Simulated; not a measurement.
# MgO (Periclase, Fm-3m) under biaxial strain in the (001) plane, part 3 of 3

Aim: how do the optical modes of MgO (Periclase, Fm-3m) shift and split under this strain?

DFT PBEsol, scalar-relativistic, plane waves, PAW; PAW set soft_1.

So far, mean high-frequency dielectric constant: step 4 (modes at rest) 3.25; step 6 (strain 4 %) 3.32.

The database entry behind the starting cell differs from later determinations by our own check (about 0.1 % long), so it need not match the best structure at ambient conditions.

## 8. Zone-centre modes of the member: biaxial strain of -4 % in the (001) plane

The zone-centre modes follow for biaxial strain of -4 % in the (001) plane, with the response to a field.

File input.yaml:

```yaml
crystal:
  lattice:
    - [0.0, 2.0231838848, 2.1652814461]
    - [2.0231838848, 0.0, 2.1652814461]
    - [2.0231838848, 2.0231838848, 0.0]
  atoms:
    - { symbol: O, position: [0.5, 0.5, 0.5] }
    - { symbol: Mg, position: [0.0, 0.0, 0.0] }
kpoints:
  mp_grid: { grid: [12, 12, 12] }
hamiltonian:
  xc: pbesol
  pseudopotentials: { kind: paw, paw: { folder: soft_1 }, xc_functional: pbe }
scf:
  occupations: { method: fixed }
output:
  eigenvalues: true
phonons:
  method: dfpt
  dielectric: true
  rigid_motions: translations
```

Run with:

```bash
$ dft run input.yaml --threads 4 --pin off --max-ram 10240MiB --backend cpu --events-out ev --progress --plain --runs-dir out
```

Numbers of over 12 decimals in the logs are rounded to 6 here.

Log:

```text
[...]
Crystal: 2 atoms, lattice volume = 17.726 Å³
Basis set: ecut = 420 eV, 339 PW (Γ), exchange–correlation on 40×40×40 points (8 copies of the dense FFT grid, shifted against one another)
Bands: 12, of which v1, the nominal top of the filled ones, is band 8 counted from 1 (7 counted from 0)
Symmetry: 16 space group operations
k-points: 476 of 1728 (irreducible under 2 space group operations, time reversal used)
[...]
optical modes at Γ + LO–TO along q̂ = [1.0000, 0.0000, 0.0000]:
      ω (cm⁻¹)  modes    IR ((D/Å)²/amu)
[...]
optical modes at Γ + LO–TO along q̂ = [0.0000, 1.0000, 0.0000]:
      ω (cm⁻¹)  modes    IR ((D/Å)²/amu)
[...]
516.12      1             8.9588
        781.48      1             8.9588
  optical modes at Γ + LO–TO along q̂ = [0.0000, 0.0000, 1.0000]:
      ω (cm⁻¹)  modes    IR ((D/Å)²/amu)
        516.12      2            17.9177
        650.79      1             9.5104
[key lines of the parts left out:]
SCF converged after 8 iterations
Free energy (F): -2475.802219 eV
Fermi energy:    8.658702 eV
```

Run time: 17 s. Hardware: 4 threads of Arm Neoverse V1, shared host; peak memory 0.58 GiB; 61 s of CPU time.

Numbers from this step:

- sum-rule residual before enforcement: 2.04e-4 eV/Å²
- miss of the charge sum rule: 1.09e-5 e
- highest optical mode at the zone centre (no LO-TO term): 516.1 cm⁻¹
- lowest optical zone-centre mode: 275.4 cm⁻¹
- mean high-frequency dielectric constant: 3.184
- largest Born charge (third of the trace): -1.955 e
- mean static dielectric constant: 10.91
- top of the zone-centre spectrum with the field: 781.5 cm⁻¹

Without the LO-TO term. Patterns of degenerate modes are one choice out of their space. The modes at Γ (shares of kinetic energy by element, %):

| mode | frequency (cm⁻¹) | symmetry | O % | Mg % |
| --- | --- | --- | --- | --- |
| 1 | 0.0 | acoustic | 40 | 60 |
| 2 | 0.0 | acoustic | 40 | 60 |
| 3 | 0.0 | acoustic | 40 | 60 |
| 4 | 275.4 | A2u | 60 | 40 |
| 5 | 516.1 | Eu | 60 | 40 |
| 6 | 516.1 | Eu | 60 | 40 |

Displacements in mode 4 (275.4 cm⁻¹), the largest set to 1:
```
O1   0.00  0.00  1.00
Mg2  0.00  0.00 -0.66
```

Displacements in mode 5 (516.1 cm⁻¹), the largest set to 1:
```
O1   1.00  0.00  0.00
Mg2 -0.66  0.00  0.00
```

Transverse modes. Lines of the infrared spectrum (strongest = 100):

| position (cm⁻¹) | label | relative intensity |
| --- | --- | --- |
| 275 | A2u | 53 |
| 516 | Eu | 100 |

Without the LO-TO term the lowest optical mode is real, 275 cm⁻¹, and the highest lies at 516.1 cm⁻¹.

## 9. All members side by side

The members are set side by side, also those not shown above.

Stress is positive in compression; energies are extrapolated to zero smearing, and E0 is that at rest; the axis is the normal of the plane; the edges not held and the atoms are relaxed in each cell. State of the crystal along the series:

| strain (%) | in-plane stress (GPa) | free strain along [001] (%) | E - E0 (meV/atom) | gap on mesh (eV) | ε∞ along the axis | ε∞ across the axis, mean | ε0 along the axis | ε0 across the axis, mean | largest Born charge in size, a third of the trace (e) | top mode with the field, highest of q along x, y and z (cm⁻¹) |
| --- | --- | --- | --- | --- | --- | --- | --- | --- | --- | --- |
| -4 | 16.93 | 2.743 | 36.01 | 5.055 | 3.291 | 3.131 | 18.38 | 7.177 | 1.955 | 781.5 |
| -3 | 11.9 | 1.999 | 19.43 | 4.949 | 3.278 | 3.158 | 15.17 | 7.777 | 1.962 | 757.5 |
| -2 | 7.436 | 1.295 | 8.289 | 4.84 | 3.266 | 3.187 | 13.04 | 8.486 | 1.968 | 734.7 |
| -1 | 3.485 | 0.6291 | 1.996 | 4.73 | 3.255 | 3.216 | 11.52 | 9.337 | 1.974 | 713 |
| 0 | -0.00536 | 0 | 0 | 4.62 | 3.245 | 3.245 | 10.37 | 10.38 | 1.98 | 692.2 |
| 1 | -3.072 | -0.6002 | 1.861 | 4.475 | 3.237 | 3.275 | 9.484 | 11.66 | 1.986 | 701.7 |
| 2 | -5.764 | -1.168 | 7.103 | 4.329 | 3.229 | 3.306 | 8.775 | 13.3 | 1.992 | 710.9 |
| 3 | -8.113 | -1.706 | 15.31 | 4.182 | 3.223 | 3.337 | 8.197 | 15.45 | 1.997 | 719.8 |
| 4 | -10.16 | -2.218 | 26.16 | 4.036 | 3.217 | 3.369 | 7.716 | 18.39 | 2.003 | 728.5 |

Without the LO-TO term; optical modes are counted from below at rest and tracked from member to member by their patterns, and modes that stay within 0.3 cm⁻¹ of each other stand once; labels, where given, are those at rest; the edges not held and the atoms are relaxed in each cell. Optical modes along the series:

| strain (%) | optical mode 1 T1u, doublet (cm⁻¹) | optical mode 2 T1u, singlet (cm⁻¹) |
| --- | --- | --- |
| -4 | 516.1 | 275.4 |
| -3 | 482.8 | 307.6 |
| -2 | 450.2 | 336.5 |
| -1 | 418.4 | 362.8 |
| 0 | 387.1 | 387.1 |
| 1 | 356.3 | 409.9 |
| 2 | 325.8 | 431.3 |
| 3 | 295.3 | 451.4 |
| 4 | 264.6 | 470.4 |

Value and slope at zero strain of a cubic (a lower polynomial where under five rows exist) through the rows within 2 % of rest. Slopes at rest:

| mode | frequency (cm⁻¹) | shift per percent of strain (cm⁻¹) | shift per GPa of compressive stress (cm⁻¹) |
| --- | --- | --- | --- |
| optical mode 1 T1u, doublet | 387.2 | -31 | 9.48 |
| optical mode 2 T1u, singlet | 387.2 | 23.5 | -7.18 |

## 10. Results

```json
{
 "members": "9",
 "highest optical mode at the zone centre (no LO-TO term), at rest": "387.1 cm⁻¹",
 "biaxial modulus in the (001) plane": "327 GPa",
 "optical mode 1 T1u, doublet, shift per percent": "-31.00 cm⁻¹",
 "optical mode 2 T1u, singlet, shift per percent": "23.50 cm⁻¹"
}
```

In words: The stress changes by 3.27 GPa for each percent, a biaxial modulus of 327 GPa in the (001) plane. For each percent the free edge responds with -0.61 %. The strain lowers the symmetry: the level at 387.1 cm⁻¹ splits, into 516.1 and 275.4 cm⁻¹ at -4 %. The fastest shift in the table of slopes is -31.0 cm⁻¹ for each percent (optical mode 1 T1u, doublet), or 9.5 cm⁻¹ for each GPa of compressive stress. For small strain, the measured shift of a line that Raman or infrared light can see, divided by its slope, estimates the stress, if the state of stress is of this kind. For infrared-active modes these slopes hold for the transverse lines; longitudinal ones carry the field and shift otherwise. These are harmonic frequencies at zero temperature: anharmonic shifts, linewidths and thermal expansion are left out. The PAW files were made for PBE; the program adapts parts of them to the functional of the run, but their partial waves stay those of PBE, an approximation that was not tested in this session. Only the zone centre was solved, so an instability at another wavevector cannot show here.

[Logs are printed without paths, hosts, clocks, repeated set-up lines and the standing remarks that a program may print on its own settings, such as how far it seeks lower states.]

[Hosts, paths, dates, database ids (printed as entryN), source tags and the programs' standing remarks are cut or masked in the printed files.]
